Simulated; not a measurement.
## LiHg (Pm-3m): heat capacity C_V against temperature, fitted and tested on a withheld row

The database entry behind the starting cell differs from later determinations by our own check (0.1 to 0.3 % short, probably kX units), so it need not match the best structure at ambient conditions.

System: LiHg (Pm-3m), 1 Li and 1 Hg in the cell. Cell as run: a = 3.257, b = 3.257, c = 3.257 Å, angles 90.0, 90.0, 90.0°, 2 atoms. From the study “Lattice dynamics of LiHg (Pm-3m)”.

Method: DFT PBEsol, scalar-relativistic, plane waves, PAW; PAW set soft_1. Settings shared by all rows: cutoff 420 eV, 12×12×12 k-mesh, 4×4×4 q-mesh, Methfessel-Paxton occupations, smearing width 0.2 eV, PAW set soft 1. The phonon runs are without spin polarisation, although the cell has an odd electron count. Spin-orbit coupling is left out, which can matter for the heavy elements here. These are harmonic frequencies at zero temperature: anharmonic shifts, linewidths and thermal expansion are left out.

Harmonic thermodynamic functions per atom, from the density of states. Interpolated from a 4×4×4 q mesh.

Results; the value marked ? is withheld:

```csv
temperature (K),heat capacity C_V (J/mol-atom/K)
0,0.00
50,10.73
100,15.10
200,20.88
300,22.91
400,23.75
500,?
600,24.40
700,24.54
800,24.63
900,24.70
1000,24.74
```

Choose a law, fit it, and give the withheld heat capacity C_V (temperature = 500 K).

**Law.** At high temperature the harmonic heat capacity approaches 3R as C_V = 3R (1 − Θ²/20T² + b/T⁴), a parabola in 1/T², with Θ the second-moment Debye temperature. Only rows above 0.85 × 3R are used. In symbols, C_V = c0 + c1 w + c2 w², w = 10⁴/T², with heat capacity C_V in J/mol-atom/K.

**Fit.** Least squares on 7 rows gives c0 = 24.9413, c1 = -20.0066 and c2 = 15.4993.

```csv
temperature (K),w,computed,fit,computed − fit
300,0.11111,22.91,22.910,0.000
400,0.0625,23.75,23.751,-0.001
600,0.027778,24.40,24.398,0.002
700,0.020408,24.54,24.539,0.001
800,0.015625,24.63,24.632,-0.002
900,0.012346,24.70,24.697,0.003
1000,0.01,24.74,24.743,-0.003
```

The intercept, 24.94, stands against 3R = 24.94 J/(mol K). From the linear term, Θ = √(−20 × 10⁴ c1 / c0) = 401 K.

**Prediction.** At temperature = 500 K, w = 0.04, so the law predicts 24.166 J/mol-atom/K. The computed value is 24.16 J/mol-atom/K, within one unit of its last digit of the prediction. The row lies between fitted rows, so this is an interpolation. The miss is of the size of the rounding of the printed values.

Measured cost: 2.8 min on 4 threads of Arm Neoverse V2, shared host (DFPT phonons, PBEsol, LiHg, 2 atoms, k-mesh 12×12×12, cutoff 420 eV, q-mesh 4×4×4).

[Logs are printed without paths, hosts, clocks, repeated set-up lines and the standing remarks that a program may print on its own settings, such as how far it seeks lower states.]

[Hosts, paths, dates, database ids (printed as entryN), source tags and the programs' standing remarks are cut or masked in the printed files.]
